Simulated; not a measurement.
# Calculated records

## Ni2Ge: spectral function in the small cell's zone

It takes space group P6_3/mmc (No. 194, hexagonal). The conventional cell has a = 3.980 Å, b = 3.980 Å, c = 5.024 Å, α = 90.00°, β = 90.00°, γ = 120.00°. Nearest to Ge lie 11 Ni at 2.30 to 2.62 Å. Ni has 8 Ni at 2.51 to 2.62 Å and 6 Ge at 2.62 Å nearest. Ni has 5 Ge at 2.30 to 2.51 Å and 6 Ni at 2.62 Å nearest. Farther neighbours are not listed.

| Quantity | Value |
| --- | --- |
| method | DFT, r2SCAN, plane-wave PAW, default files, scalar-relativistic |
| program | unnamed code |
| settings | cutoff 500 eV, 12×12×8 k-mesh, Fermi-Dirac occupations, smearing width 0.05 eV, collinear spin, photon energies (21.2, 100, 1486.7, 8047.8, 9251.7) eV, gaussian fwhm 0.1 eV, lorentzian fwhm at zero 0.2 eV, lorentzian slope 0.08 eV per eV, sample temperature 300 K, light linear, analyser angle 54.7 deg from the beam (unpolarised) or the polarisation (linear), emission gaussian fwhm 0.8 eV, DOS k mesh 18×18×10, DOS method tetrahedron, spectral half width 0.1 eV, supercell matrix ([1, 0, 0], [0, 1, 0], [0, 0, 2]), paw, starting moments 0 0 1 1 1 1 μB |
| cost | 1 run, 76 s in all on 4 threads of Intel Xeon Platinum 8488C (Sapphire Rapids), shared host (the runs of this entry) |
| notes | The program’s warnings: moment headroom below auto, seeded moment not kept and stability check not made. At 1486.7 eV the valence spectrum has its highest listed peaks within 13 eV at 1.3 eV (Ni 3d), 2.0 eV (Ni 3d), 3.0 eV (Ni 3d) and 3.9 eV (Ni 3d), and the deeper Ge 3d line at 25.5 eV is higher still (without the spin–orbit splitting that a measurement shows). |
| least gap of the main run, on its meshes and path | under 0.05 eV or none |
| weight of the stored levels near the edges (6 eV each way at most) held by levels of under half a state | 20 %, in 11.5 levels a point |
| strongest listed peak within 13 eV of the zero, at 1486.7 eV | 1.3 eV binding, mostly Ni 3d |
| strongest listed peak within 13 eV of the zero, at 21.2 eV | 1.3 eV binding, mostly Ni 3d |
| Ni 3d centre of the filled part | -2.34 eV (9.0 states an atom) |

In Ni2Ge, 39 % of the unfolded weight of the stored levels near the edges (6 eV each way at most) lies in levels of weight 0.8 or more, which follow one band of the small cell, and 20 % in levels under 0.5 (counting the strongest levels, 40 or so a point); close or degenerate levels can share a band's weight without a visible splitting, and the cell has no clear gap on its mesh. At 21.2 eV the valence spectrum has its highest listed peaks within 10.8 eV at 1.3 eV (Ni 3d), 2.0 eV (Ni 3d), 3.0 eV (Ni 3d) and 4.0 eV (Ni 3d).

[Hosts, paths, dates, database ids (printed as entryN), source tags and the programs' standing remarks are cut or masked in the printed files.]

[Maps of the electrostatic potential energy from the program leave out the sawtooth potential of an applied field or a dipole correction, so their vacuum need not be flat; work functions include it.]
